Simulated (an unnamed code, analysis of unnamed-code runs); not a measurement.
# C (Fd-3m): AlV (split vacancy), q = −1

One charge state (−1) of a complex in C (Fd-3m), run in a cell of 64 host atoms with 2 C taken out and 1 Al put in.

Main program and level: unnamed code; plane-wave PAW DFT, HSE06; relaxation and single points of a defect supercell at fixed charge in a uniform background.

In doubt: a hybrid run on one k-point, which bears on gaps, levels and energies.

## (1) Starting point

The cell holds 63 atoms: 62 C and 1 Al. Cell: a = 7.108 Å, b = 7.108 Å, c = 7.108 Å, α = 90.0°, β = 90.0°, γ = 90.0°. It derives from C (space group Fd-3m). Nearest the centre at fractional (0.438, 0.438, 0.562): Al63 at 0.00 Å, C37 at 1.94 Å, C59 at 1.94 Å, C22 at 1.94 Å, C41 at 1.94 Å, C26 at 1.94 Å, C12 at 1.94 Å, C43 at 2.63 Å. The cell carries charge −1.

Structure file:

```xyz
63
Lattice="7.1076 0.0000 0.0000 0.0000 7.1076 0.0000 0.0000 0.0000 7.1076" Properties=species:S:1:pos:R:3 pbc="T T T"
C     0.0000    0.0000    0.0000
C     0.0000    1.7769    1.7769
C     1.7769    0.0000    1.7769
C     1.7769    1.7769    0.0000
C     0.8885    0.8885    0.8885
C     0.8885    2.6654    2.6654
C     2.6654    0.8885    2.6654
C     2.6654    2.6654    0.8885
C     0.0000    0.0000    3.5538
C     0.0000    1.7769    5.3307
C     1.7769    0.0000    5.3307
C     1.7769    1.7769    3.5538
C     0.8885    0.8885    4.4423
C     0.8885    2.6654    6.2192
C     2.6654    0.8885    6.2192
C     0.0000    3.5538    0.0000
C     0.0000    5.3307    1.7769
C     1.7769    3.5538    1.7769
C     1.7769    5.3307    0.0000
C     0.8885    4.4423    0.8885
C     0.8885    6.2192    2.6654
C     2.6654    4.4423    2.6654
C     2.6654    6.2192    0.8885
C     0.0000    3.5538    3.5538
C     0.0000    5.3307    5.3307
C     1.7769    3.5538    5.3307
C     1.7769    5.3307    3.5538
C     0.8885    4.4423    4.4423
C     0.8885    6.2192    6.2192
C     2.6654    4.4423    6.2192
C     2.6654    6.2192    4.4423
C     3.5538    0.0000    0.0000
C     3.5538    1.7769    1.7769
C     5.3307    0.0000    1.7769
C     5.3307    1.7769    0.0000
C     4.4423    0.8885    0.8885
C     4.4423    2.6654    2.6654
C     6.2192    0.8885    2.6654
C     6.2192    2.6654    0.8885
C     3.5538    0.0000    3.5538
C     3.5538    1.7769    5.3307
C     5.3307    0.0000    5.3307
C     5.3307    1.7769    3.5538
C     4.4423    0.8885    4.4423
C     4.4423    2.6654    6.2192
C     6.2192    0.8885    6.2192
C     6.2192    2.6654    4.4423
C     3.5538    3.5538    0.0000
C     3.5538    5.3307    1.7769
C     5.3307    3.5538    1.7769
C     5.3307    5.3307    0.0000
C     4.4423    4.4423    0.8885
C     4.4423    6.2192    2.6654
C     6.2192    4.4423    2.6654
C     6.2192    6.2192    0.8885
C     3.5538    5.3307    5.3307
C     5.3307    3.5538    5.3307
C     5.3307    5.3307    3.5538
C     4.4423    4.4423    4.4423
C     4.4423    6.2192    6.2192
C     6.2192    4.4423    6.2192
C     6.2192    6.2192    4.4423
Al    3.1096    3.1096    3.9980
```

Screening for the image-charge correction: ε∞ = 5.87, ε0 = 5.87, from a response run on this crystal (DFPT, PBEsol) at that run's own cell.

The cell's shortest repeat is 7.1 Å.

Spin is on, and the cell's moment is fixed at 2 μB.

## (2) Relaxation, HSE06

Each atom starts 0.05 Å or so off its site in a random direction: a symmetric start keeps its symmetry, and would miss off-centre moves and Jahn–Teller distortions. Forces are taken at the zone centre alone. The cell holds 1 electron more than the neutral one, with a uniform background that keeps it neutral on the whole. The moment is locked at 2 μB to get this spin state; other moments, where tried, are runs of their own.

Contents of qm1_M2.relax_smeared/input.yaml:

```yaml
crystal:
  lattice:
    - [3.553803, 0.0, 0.0]
    - [0.0, 3.553803, 0.0]
    - [0.0, 0.0, 3.553803]
  atoms:
    - { symbol: C, position: [0.0, 0.0, 0.0] }
    - { symbol: C, position: [0.0, 0.5, 0.5] }
    - { symbol: C, position: [0.5, 0.0, 0.5] }
    - { symbol: C, position: [0.5, 0.5, 0.0] }
    - { symbol: C, position: [0.25, 0.25, 0.25] }
    - { symbol: C, position: [0.25, 0.75, 0.75] }
    - { symbol: C, position: [0.75, 0.25, 0.75] }
    - { symbol: C, position: [0.75, 0.75, 0.25] }
  supercell: [2, 2, 2]
  defects:
    - { vacancy: 56 }
    - { vacancy: 15 }
    - { interstitial: { symbol: Al, position: [0.4375, 0.4375, 0.5625] } }
total_charge: -1
basis:
  ecutwfc: 420
  xc_grid: 2
hamiltonian:
  xc: hse06
kpoints:
  mp_grid: { grid: [1, 1, 1] }
magnetization:
  spin_polarized: true
  initial_magnetization: 2
  spin_locking: { lock_magnetization: hard }
scf:
  occupations: { method: fermi_dirac, width: 0.01 }
  max_iter: 80
output:
  forces: true
  charged_corrections:
    epsilon: 5.87
    static_epsilon: 5.87
    defect_position: [0.4375, 0.4375, 0.5625]
relax:
  f_tol: 0.01
  max_steps: 80
  random_displacement: { amplitude: 0.05, seed: 2461 }
checkpoint:
  write: "../qm1_M2.relax_smeared.run"
  compress: false
  write_wavefunctions: true
  write_every: 100000
```

Command:

```bash
$ dft run input.yaml --threads 4 --pin off --max-ram 11304MiB --backend cpu --events-out ev --progress --plain --runs-dir out
```

Numbers of over 12 decimals in the logs are rounded to 6 here.

Output:

```text
[... repeated set-up lines and file paths are left out, and long positions are rounded to six places ...]
exact exchange: scf.exx.singularity resolves to wigner_seitz, which cuts the screened interaction at the faces of the exchange supercell's Wigner-Seitz cell, so that each pair interacts once, at the shortest of its separations (the periodic images that this [...]
Engine: dft, aarch64-unknown-linux-gnu
Pseudopotentials: kind: paw
Pseudopotential: C, paw, valence charge 4, recommended cutoff 420 eV (normal), C.paw
Pseudopotential: Al, paw, valence charge 3, recommended cutoff 420 eV (normal), Al.paw
Functional definition: HSE06
  parameter a = 0.25
  parameter omega = 0.11/bohr
  exchange = pbe_x - a*pbe_x_sr(omega) + a*exact_x_sr(omega)
  correlation = pbe_c
Crystal: 63 atoms, lattice volume = 359.062 Å³
Basis set: ecut = 420 eV, 7075 PW (Γ), exchange–correlation on 96×96×96 points (8 copies of the dense FFT grid, shifted against one another)
Bands: 190, of which v1, the nominal top of the filled ones, is band 126 counted from 1 (125 counted from 0)
Symmetry: 1 space group operations
k-points: 1
Non-local potential: C, projectors of the file, l = 0: 2, l = 1: 2, l = 2: 1
Non-local potential: Al, projectors of the file, l = 0: 2, l = 1: 2, l = 2: 1
PAW form: soft (Blöchl's): semilocal exchange-correlation on the pseudo side does not see the compensation charge
PAW frozen core: C, regenerated for the run's functional, and the local potential with it (the file was generated under x = pbe(κ = 0.804, μ = 0.219515), c = pbe(β = 0.066725))
PAW frozen core: Al, regenerated for the run's functional, and the local potential with it (the file was generated under x = pbe(κ = 0.804, μ = 0.219515), c = pbe(β = 0.066725))
PAW one-centre angular grid: C, 110 points (default); XC on 64 Gauss nodes
PAW one-centre angular grid: Al, 110 points (default); XC on 64 Gauss nodes
Initial density: superposition of atomic densities (chi_scale 0.1, normalization cell, long waves kept (reshape's long-wave potential 0.13 eV rms))
Starting moments: Σ|m| = 2 μB on 63 of 63 sites
Initial wavefunctions: pseudopotential atomic-orbital guess
Functional: x = pbe(κ = 0.804, μ = 0.219515), c = pbe(β = 0.066725), warm-up for x = pbe(κ = 0.804, μ = 0.219515) + 0.25 (exact − pbe) at short range (hse, ω = 0.207870 Å⁻¹), c = pbe(β = 0.066725); [...]
iter 1 solved again at ethr=2.58e-2 eV; its pass at ethr=1.00e-1 eV (dr2=6.51e1 eV) is discarded
SCF iter   1: F=—  HF=-16076.099724 eV  |F-HF|=—  |Δ(HF+E_count)|=         —  Δρ=7.55e-2 (↑7.55e-2 ↓7.10e-2)  dr2=6.51e1  dr2_m=9.06e-2  M=2.000 μB ∫|m|=2.001 μB  β_m=0.30  ethr=2.58e-2  ⟨swp⟩=2.0  Hψ=2154  notcnv=0
preconditioner: auto → none  [insulator: Δε(μ)=0.881 eV  Ē_g=17.099 eV  σ=0.010 eV  W_gap=1.00  n_scr=92 (ndim 8)  ℏωp=31.1 eV  f_vac=0.000  D(μ)=0.00/eV (n_scr^D=0)]
SCF iter   2: F=—  HF=-16062.366497 eV  |F-HF|=—  |Δ(HF+E_count)|=    1.37e1  Δρ=4.68e-2 (↑4.68e-2 ↓4.61e-2)  dr2=2.17e1  dr2_m=1.86e-1  M=2.000 μB ∫|m|=2.010 μB  β_m=0.42  ethr=2.58e-2  ⟨swp⟩=6.0  Hψ=953  notcnv=0
SCF iter   3: F=—  HF=-16058.797949 eV  |F-HF|=—  |Δ(HF+E_count)|=    3.57e0  Δρ=2.14e-2 (↑2.14e-2 ↓2.00e-2)  dr2=1.12e1  dr2_m=9.21e-3  M=2.000 μB ∫|m|=2.038 μB  β_m=0.39  ethr=8.63e-3  ⟨swp⟩=7.0  Hψ=1079  notcnv=0
iter 4 solved again at ethr=6.13e-5 eV; its pass at ethr=4.46e-3 eV (dr2=1.54e-1 eV) is discarded
SCF iter   4: F=—  HF=-16056.786655 eV  |F-HF|=—  |Δ(HF+E_count)|=    2.01e0  Δρ=4.77e-3 (↑4.58e-3 ↓4.77e-3)  dr2=1.56e-1  dr2_m=9.49e-3  M=2.000 μB ∫|m|=2.075 μB  β_m=0.41  ethr=6.13e-5  ⟨swp⟩=4.5  Hψ=1969  notcnv=0
SCF iter   5: F=—  HF=-16056.810738 eV  |F-HF|=—  |Δ(HF+E_count)|=   2.41e-2  Δρ=2.66e-3 (↑2.42e-3 ↓2.66e-3)  dr2=3.46e-2  dr2_m=3.70e-3  M=2.000 μB ∫|m|=2.089 μB  β_m=0.48  ethr=6.13e-5  ⟨swp⟩=7.0  Hψ=1089  notcnv=0
SCF iter   6: F=—  HF=-16056.828488 eV  |F-HF|=—  |Δ(HF+E_count)|=   1.77e-2  Δρ=1.31e-3 (↑8.14e-4 ↓1.31e-3)  dr2=3.04e-2  dr2_m=1.15e-3  M=2.000 μB ∫|m|=2.107 μB  β_m=0.40  ethr=1.37e-5  ⟨swp⟩=7.0  Hψ=1178  notcnv=0
SCF iter   7: F=—  HF=-16056.824858 eV  |F-HF|=—  |Δ(HF+E_count)|=   3.63e-3  Δρ=4.59e-4 (↑3.80e-4 ↓4.59e-4)  dr2=1.99e-3  dr2_m=3.42e-4  M=2.000 μB ∫|m|=2.113 μB  β_m=0.37  ethr=1.21e-5  ⟨swp⟩=6.0  Hψ=1062  notcnv=0
SCF iter   8: F=—  HF=-16056.824947 eV  |F-HF|=—  |Δ(HF+E_count)|=   8.91e-5  Δρ=2.34e-4 (↑2.32e-4 ↓2.34e-4)  dr2=2.63e-4  dr2_m=1.39e-4  M=2.000 μB ∫|m|=2.116 μB  β_m=0.38  ethr=7.90e-7  ⟨swp⟩=4.0  Hψ=722  notcnv=0
SCF iter   9: F=—  HF=-16056.825023 eV  |F-HF|=—  |Δ(HF+E_count)|=   7.64e-5  Δρ=1.55e-4 (↑1.48e-4 ↓1.55e-4)  dr2=4.06e-5  dr2_m=6.43e-5  M=2.000 μB ∫|m|=2.119 μB  β_m=0.45  ethr=1.04e-7  ⟨swp⟩=4.0  Hψ=789  notcnv=0
SCF iter  10: F=—  HF=-16056.825085 eV  |F-HF|=—  |Δ(HF+E_count)|=   6.13e-5  Δρ=7.75e-5 (↑6.30e-5 ↓7.75e-5)  dr2=1.01e-5  dr2_m=1.43e-5  M=2.000 μB ∫|m|=2.122 μB  β_m=0.47  ethr=1.61e-8  ⟨swp⟩=4.0  Hψ=847  notcnv=0
SCF iter  11: F=—  HF=-16056.825100 eV  |F-HF|=—  |Δ(HF+E_count)|=   1.51e-5  Δρ=2.74e-5 (↑2.74e-5 ↓2.28e-5)  dr2=6.94e-6  dr2_m=1.53e-6  M=2.000 μB ∫|m|=2.124 μB  β_m=0.42  ethr=4.02e-9  ⟨swp⟩=4.0  Hψ=879  notcnv=0
SCF iter  12: F=—  HF=-16056.825100 eV  |F-HF|=—  |Δ(HF+E_count)|=   8.17e-8  Δρ=1.26e-5 (↑1.09e-5 ↓1.26e-5)  dr2=6.78e-7  dr2_m=3.20e-7  M=2.000 μB ∫|m|=2.124 μB  β_m=0.45  ethr=2.75e-9  ⟨swp⟩=4.0  Hψ=724  notcnv=0
SCF iter  13: F=—  HF=-16056.825100 eV  |F-HF|=—  |Δ(HF+E_count)|=   3.25e-7  Δρ=6.09e-6 (↑5.37e-6 ↓6.09e-6)  dr2=1.30e-7  dr2_m=7.21e-8  M=2.000 μB ∫|m|=2.125 μB  β_m=0.46  ethr=2.69e-10  ⟨swp⟩=4.0  Hψ=790  notcnv=0
SCF iter  14: F=-16056.825100 eV  HF=-16056.825100 eV  |F-HF|=9.04e-9  |Δ(HF+E_count)|=   9.65e-8  Δρ=3.12e-6 (↑3.11e-6 ↓3.12e-6)  dr2=4.86e-8  dr2_m=1.89e-8  M=2.000 μB ∫|m|=2.125 μB  ethr=5.14e-11  ⟨swp⟩=3.5  Hψ=823  notcnv=0
SCF 1 converged in 14 iterations: F = -16056.825100 eV  dr2 = 4.86e-8
  greatest PAW one-centre occupation: 0.666 electrons in one spin orbital (limit 2), on the C atom at site 58 (counted from 0), in its partial waves of l = 0
Initial density: handed on by an earlier stage of this run
Starting moments: Σ|m| = 2 μB on 63 of 63 sites; this step starts from the density that it was given
Initial wavefunctions: those handed on with the density
Functional: x = pbe(κ = 0.804, μ = 0.219515) + 0.25 (exact − pbe) at short range (hse, ω = 0.207870 Å⁻¹), c = pbe(β = 0.066725); HSE06 as pw.x's `hse` composes it (authors' and Libxc's form: `xc: wpbeh`)
[...]
iter 1 solved again at ethr=1.44e-8 eV; its pass at ethr=1.00e-1 eV (dr2=3.63e-5 eV) is discarded
SCF iter   1: F=—  HF=-16066.521218 eV  |F-HF|=—  |Δ(HF+E_count)|=         —  Δρ=6.92e-5 (↑2.41e-5 ↓6.92e-5)  dr2=4.25e-5  dr2_m=3.25e-6  M=2.000 μB ∫|m|=2.234 μB  β_m=0.30  ethr=1.44e-8  ⟨swp⟩=7.0  Hψ=1888  notcnv=0
SCF iter   2: F=—  HF=-16066.521240 eV  |F-HF|=—  |Δ(HF+E_count)|=   2.20e-5  Δρ=6.27e-5 (↑2.36e-5 ↓6.27e-5)  dr2=1.68e-5  dr2_m=3.49e-6  M=2.000 μB ∫|m|=2.234 μB  β_m=0.42  ethr=1.27e-8  ⟨swp⟩=3.5  Hψ=686  notcnv=0
SCF iter   3: F=—  HF=-16066.521240 eV  |F-HF|=—  |Δ(HF+E_count)|=   4.71e-7  Δρ=2.45e-5 (↑2.45e-5 ↓1.64e-5)  dr2=8.27e-6  dr2_m=5.33e-7  M=2.000 μB ∫|m|=2.234 μB  β_m=0.43  ethr=6.45e-9  ⟨swp⟩=4.0  Hψ=796  notcnv=0
iter 4 solved again at ethr=2.51e-10 eV; its pass at ethr=2.86e-9 eV (dr2=6.32e-7 eV) is discarded
SCF iter   4: F=—  HF=-16066.521239 eV  |F-HF|=—  |Δ(HF+E_count)|=   1.37e-6  Δρ=1.60e-5 (↑1.26e-5 ↓1.60e-5)  dr2=6.69e-7  dr2_m=4.67e-7  M=2.000 μB ∫|m|=2.234 μB  β_m=0.48  ethr=2.51e-10  ⟨swp⟩=2.0  Hψ=1310  notcnv=0
SCF iter   5: F=—  HF=-16066.521239 eV  |F-HF|=—  |Δ(HF+E_count)|=   1.94e-7  Δρ=1.19e-5 (↑4.73e-6 ↓1.19e-5)  dr2=3.87e-7  dr2_m=1.97e-7  M=2.000 μB ∫|m|=2.234 μB  β_m=0.48  ethr=2.51e-10  ⟨swp⟩=4.0  Hψ=788  notcnv=0
SCF iter   6: F=-16066.521239 eV  HF=-16066.521239 eV  |F-HF|=2.28e-9  |Δ(HF+E_count)|=   2.50e-8  Δρ=4.09e-6 (↑2.35e-6 ↓4.09e-6)  dr2=2.70e-8  dr2_m=3.10e-8  M=2.000 μB ∫|m|=2.234 μB  ethr=1.47e-10  ⟨swp⟩=4.0  Hψ=701  notcnv=0
SCF 14 converged in 6 iterations: F = -16066.521239 eV  dr2 = 2.70e-8
  Residual-converged pass: ⟨swp⟩=2.0  Hψ=618  notcnv=0  max |occ|·‖R‖ = 6.3e-6 eV (tolerance 6.7e-6 eV)  dr2=2.70e-8  dr2_m=3.11e-8  dr2_onsite=2.21e-9  max |Δocc| = 0.0e0
hybrid outer 1: dexx = +3.548e-5 eV, tail = 1.29e-7 eV
SCF iter   1: F=—  HF=-16066.521239 eV  |F-HF|=—  |Δ(HF+E_count)|=         —  Δρ=4.70e-6 (↑2.51e-6 ↓4.70e-6)  dr2=3.81e-8  dr2_m=3.89e-8  M=2.000 μB ∫|m|=2.234 μB  β_m=0.30  ethr=2.55e-10  ⟨swp⟩=9.0  Hψ=1173  notcnv=0
SCF iter   2: F=-16066.521239 eV  HF=-16066.521239 eV  |F-HF|=9.29e-9  |Δ(HF+E_count)|=   1.20e-9  Δρ=3.18e-6 (↑2.23e-6 ↓3.18e-6)  dr2=6.42e-9  dr2_m=2.29e-8  M=2.000 μB ∫|m|=2.234 μB  ethr=1.49e-11  ⟨swp⟩=4.0  Hψ=678  notcnv=0
SCF 15 converged in 2 iterations: F = -16066.521239 eV  dr2 = 6.42e-9
  Residual-converged pass: ⟨swp⟩=2.0  Hψ=532  notcnv=0  max |occ|·‖R‖ = 3.2e-6 eV (tolerance 3.6e-6 eV)  dr2=6.28e-9  dr2_m=2.28e-8  dr2_onsite=1.48e-9  max |Δocc| = 0.0e0
hybrid outer 2: dexx = +1.942e-9 eV, tail = 6.15e-8 eV, Δε = 2.67e-6 eV (about 6.47e-6 eV left of the loop's levels), ΔF = 2.63e-4 eV/Å (tail 1.05e-3)
the filled states extend beyond the cell (their overlap across the Brillouin zone is 0.200, against 0 in a metal and nearly 1 for localised states). With one k-point a hybrid's gap, moments and forces can then be wrong. [...]
this state was not tested for a lower state beside it, because the functional holds exact exchange (a hybrid, or Hartree-Fock), whose exchange loop this test does not read (fock_operator); [...]
relax step   7: F+E_penalty+E_count = -16066.52123895 eV  Δ(F+E_penalty+E_count) = -2.575e-5 eV  max|allowed force component| = 1.221e-3 eV/Å  Δτ_max = 0.0013 Å  (8 SCF iters, accepted)
hybrid SCF converged: 2 outer / 8 inner (+0 warm-up), last move |dexx| = 1.94e-9 eV, tail = 6.15e-8 eV
Magnetization: 2.0000 μB (127.0000 up, 125.0000 down)
Absolute magnetization: 2.2425 μB (∫|ρ↑−ρ↓|, with the PAW one-centre terms)
Spin contamination: 0.0099 ħ² per cell (⟨S²⟩ above its minimum at these occupations)
Per-site moments (μB) at R_I (Å): [(0.00395702, 0.632715), (0.014063, 0.628276), (0.014063, 0.628274), [... 60 left out ...]
Free energy (F): -16066.521239 eV
Harris-Foulkes:  -16066.521239 eV  (|F-HF|=9.29e-9)
Internal energy: -16066.521239 eV  (E = F + TS)
E sigma→0 (E₀):  -16066.521239 eV
Fermi energy:    14.634208 (↑ 16.178118, ↓ 14.187181) eV
--- Per-component energies (eV) ---
  E_band       = 760.478791
  E_kinetic    = 5817.017326
  E_local      = -4044.731196  (includes V_loc(G=0)·N_el)
  E_nonlocal   = 1642.065537
  E_hartree    = 970.565280
  E_xc         = -2497.646949
  E_vxc        = -3053.799299  (∫ρ·V_xc dr)
  E_exx        = -576.794757  (= α·E_x^exact, valence–valence)
  E_paw        = -6634.944672  (= ΣΔE_a)
  E_vpaw       = -387.615092  (= ΣTr[D̂ρ^β])
  E_aug_tail   = 0.000500  (compensation charges beyond the density's cutoff)
  E_ewald      = -10740.939929
  E_core_change = -1.112379  (= ΣΔE_core)
  E_smearing   = -0.000000  (= −TS)
  E_closure    = 0.000000  (closes the sum)
  E_deformation_potential = -21.814753  (in the stress; not in F)
  Σ components = -16066.521239   (vs F -16066.521239, Δ=-1.82e-12)
--- Forces (eV/Å), atoms counted from 1 ---
  atom   1  C      0.00022370    -0.00026453    -0.00011004
  atom   2  C     -0.00065076     0.00086567    -0.00002686
  [... 9 atoms left out ...]
  atom  12  C      0.00044119     0.00032510     0.00012552
  [... 9 atoms left out ...]
  atom  22  C     -0.00050752    -0.00000579     0.00017140
  [... 3 atoms left out ...]
  atom  26  C      0.00104348    -0.00032473    -0.00081909
  [... 3 atoms left out ...]
  atom  30  C     -0.00107422     0.00031144     0.00035253
  [... 6 atoms left out ...]
  atom  37  C      0.00071968    -0.00077607    -0.00036688
  [... 3 atoms left out ...]
  atom  41  C     -0.00044129     0.00061795     0.00007929
  [... 14 atoms left out ...]
  atom  56  C     -0.00107681    -0.00037667    -0.00073367
  atom  57  C     -0.00015142    -0.00100353    -0.00065893
  [... 1 atom left out ...]
  atom  59  C      0.00064246     0.00017475    -0.00006543
  [... 3 atoms left out ...]
  atom  63  Al     0.00029386    -0.00047667    -0.00001425
  max |Σ_I F_I| component: 1.00e-4 eV/Å
--- Charged-cell corrections in eV (Makov–Payne, q = -1.000 e, ε = 5.870) ---
  F (periodic)     = -16066.521239  (uncorrected; the corrections below are reported, never added to it)
  E_corr1          = +0.489627  (monopole, q²α_M/2εL)
  F Makov-Payne    = -16066.031612  (F + E_corr1; no measured alignment; for a localised charge, not one spread in a band: unchecked)
  no potential alignment in this run, which stands beside a crystal: run the host's input off dft write-host-input, and read the two finished runs by dft place-levels (neither reads a slab, a wire or a sheet, whose cell leaves a vacuum)
--- Band table (eV) ---
  k-point 0 ↑: bands = ["-10.9199", "-8.5746", "-8.5746", "-8.5466", [... 164 left out ...] "24.3214", "24.4218", "24.4218", "24.5446"]
  k-point 0 ↓: bands = ["-10.8809", "-8.5183", "-8.5183", "-8.5132", [... 164 left out ...] "24.3637", "24.4621", "24.4622", "24.5676"]
  guard bands above this table: 18 of the run's 190 bands. The solve was not asked for them (output.publish_guard_bands: true or output.eigenvalues: true publishes all)
--- Relaxed structure (7 steps of the walk, 7 accepted, 0 SCFs on fresh bases) ---
  F+E_penalty+E_count = -16066.52123895 eV   max|allowed force component| = 1.221e-3 eV/Å
  atoms:
    - { symbol: C, position: [0.000521, -5.694084217114714e-5, -0.001303] }
    - { symbol: C, position: [-0.001774, 0.248575, 0.246702] }
    [... 9 atoms left out ...]
    - { symbol: C, position: [0.243980, 0.243404, 0.484690] }
    [... 9 atoms left out ...]
    - { symbol: C, position: [0.360297, 0.630266, 0.368373] }
    [... 3 atoms left out ...]
    - { symbol: C, position: [0.243975, 0.513954, 0.755240] }
    [... 3 atoms left out ...]
    - { symbol: C, position: [0.373742, 0.628484, 0.877052] }
    [... 6 atoms left out ...]
    - { symbol: C, position: [0.630837, 0.359722, 0.368376] }
    [... 3 atoms left out ...]
    - { symbol: C, position: [0.514530, 0.243402, 0.755235] }
    [... 14 atoms left out ...]
    - { symbol: C, position: [0.501091, 0.752084, 0.753460] }
    - { symbol: C, position: [0.752658, 0.500514, 0.753458] }
    [... 1 atom left out ...]
    - { symbol: C, position: [0.630840, 0.630267, 0.638924] }
    [... 3 atoms left out ...]
    - { symbol: Al, position: [0.437415, 0.436846, 0.561804] }
```

It took 3.4 min on 4 threads of Arm Neoverse V2, shared host; peak memory 1 GiB; 13 min of CPU time.

Step by step:

```csv
step,energy less that of the first step (eV),largest force component (eV/Å)
1,0.0000,4.7615
2,-4.3663,1.6000
3,-4.8908,1.4426
4,-5.0957,0.0726
5,-5.0957,0.0732
6,-5.0971,0.0157
7,-5.0971,0.0012
```

The atoms that moved most (Å, from the sites as typed, ahead of the random displacement, the mean shift of all atoms taken out):

```csv
atom,dx,dy,dz,length
C26,-0.042,0.104,0.042,0.120
C41,0.104,-0.042,0.042,0.120
C59,0.042,0.042,0.104,0.120
C12,-0.042,-0.042,-0.104,0.120
C22,-0.104,0.042,-0.042,0.120
C37,0.042,-0.104,-0.042,0.120
C50,-0.023,-0.025,0.023,0.041
C13,0.023,0.023,-0.025,0.041
```

The largest force component ends at 0.0012 eV/Å, within the tolerance of 0.01 eV/Å. The energy fell by 5.10 eV, counted from the randomly displaced start.

Neighbours of the ideal centre at the end:

```csv
atom,distance (Å)
Al63,0.007
C59,2.015
C26,2.016
C41,2.020
C22,2.020
C37,2.024
C12,2.025
C56,2.654
C30,2.655
C57,2.657
C45,2.657
C27,2.658
C28,2.658
C43,2.664
C44,2.664
C18,2.665
```

Neighbours of the added atoms: Al63: C59 2.02, C22 2.02, C37 2.02 Å.

(Part 1 of 2 ends here.)

[Logs are printed without paths, hosts, clocks, repeated set-up lines and the standing remarks that a program may print on its own settings, such as how far it seeks lower states.]

[Hosts, paths, dates, database ids (printed as entryN), source tags and the programs' standing remarks are cut or masked in the printed files.]

[A defect's name tells the site on which it was built; relaxed atoms can leave that site.]

[For some hosts the program warned that the k-mesh of the response run may be too coarse for force constants and the static dielectric constant; such warnings are not shown here.]
